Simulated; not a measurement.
BaHfO3 (P4mm), computed twice by G0W0.

It takes space group P4mm (No. 99, tetragonal). Conventional cell: a = 4.170 Å, b = 4.170 Å, c = 4.170 Å, α = 90.00°, β = 90.00°, γ = 90.00°. Ba has 12 O at 2.94 to 2.96 Å nearest. Hf has 6 O at 2.08 to 2.09 Å nearest. Nearest to O lie 2 Hf at 2.08 Å and 4 Ba at 2.94 to 2.96 Å. Nearest to O lie 2 Hf at 2.08 to 2.09 Å and 4 Ba at 2.95 Å. Farther neighbours and most contacts between anions are not listed.

```
Ba Hf O
1.0
     4.16957    0.00000    0.00000
     0.00000    4.16957    0.00000
     0.00000    0.00000    4.17038
Ba Hf O
1 1 3
Direct
  0.50000 0.50000 0.99642
  0.00000 0.00000 0.49788
  0.00000 0.50000 0.49889
  0.50000 0.00000 0.49889
  0.00000 0.00000 0.99794
```

The cell and positions are those that the Materials Project relaxed with its own functionals (PBE, PBE+U or r2SCAN), kept fixed. Spin-orbit coupling is left out unless a run names it.

The first (start PBE with 10 % exact exchange, 4×4×4 mesh, 302 empty bands, screening to 150 eV, PAW set soft_1 files; 1 × NVIDIA H100 80GB HBM3 (shared by 6 runs) with 3 threads of AMD EPYC 7R13 (Zen 3), shared host) gave, on its mesh: starting gap 4.56 eV, G0W0 gap 5.42 eV, RPA ε∞ (mean) 4.04, 48 s.

The second changes start from PBE with 10 % exact exchange to PBE with 40 % exact exchange. What does it give?

It gave: starting gap 7.38 eV, G0W0 gap 6.39 eV, RPA ε∞ (mean) 3.10, 1.7 min. The G0W0 gap moves by +0.97 eV, +2.82 eV from the start and −1.85 eV from the correction. Σc changes by −0.60 eV at the valence top and +0.37 eV at the conduction bottom, and Σx − Vxc between them by −2.83 eV.

Limits: not at the basis limit; no spin-orbit coupling; coarse k mesh.

[Paths, hosts, dates, memory and timing lines, banners, echoed tables and standing remarks are left out of the program output.]

[Logs are printed without paths, hosts, clocks, repeated set-up lines and the standing remarks that a program may print on its own settings, such as how far it seeks lower states.]

[Runs of the session that timed out or met a known fault of the program may be left out.]

[Cells called generated may have been cut or substituted from an entry of the Crystallography Open Database or the Materials Project.]

[Hosts, paths, dates, database ids (printed as entryN), source tags and the programs' standing remarks are cut or masked in the printed files.]
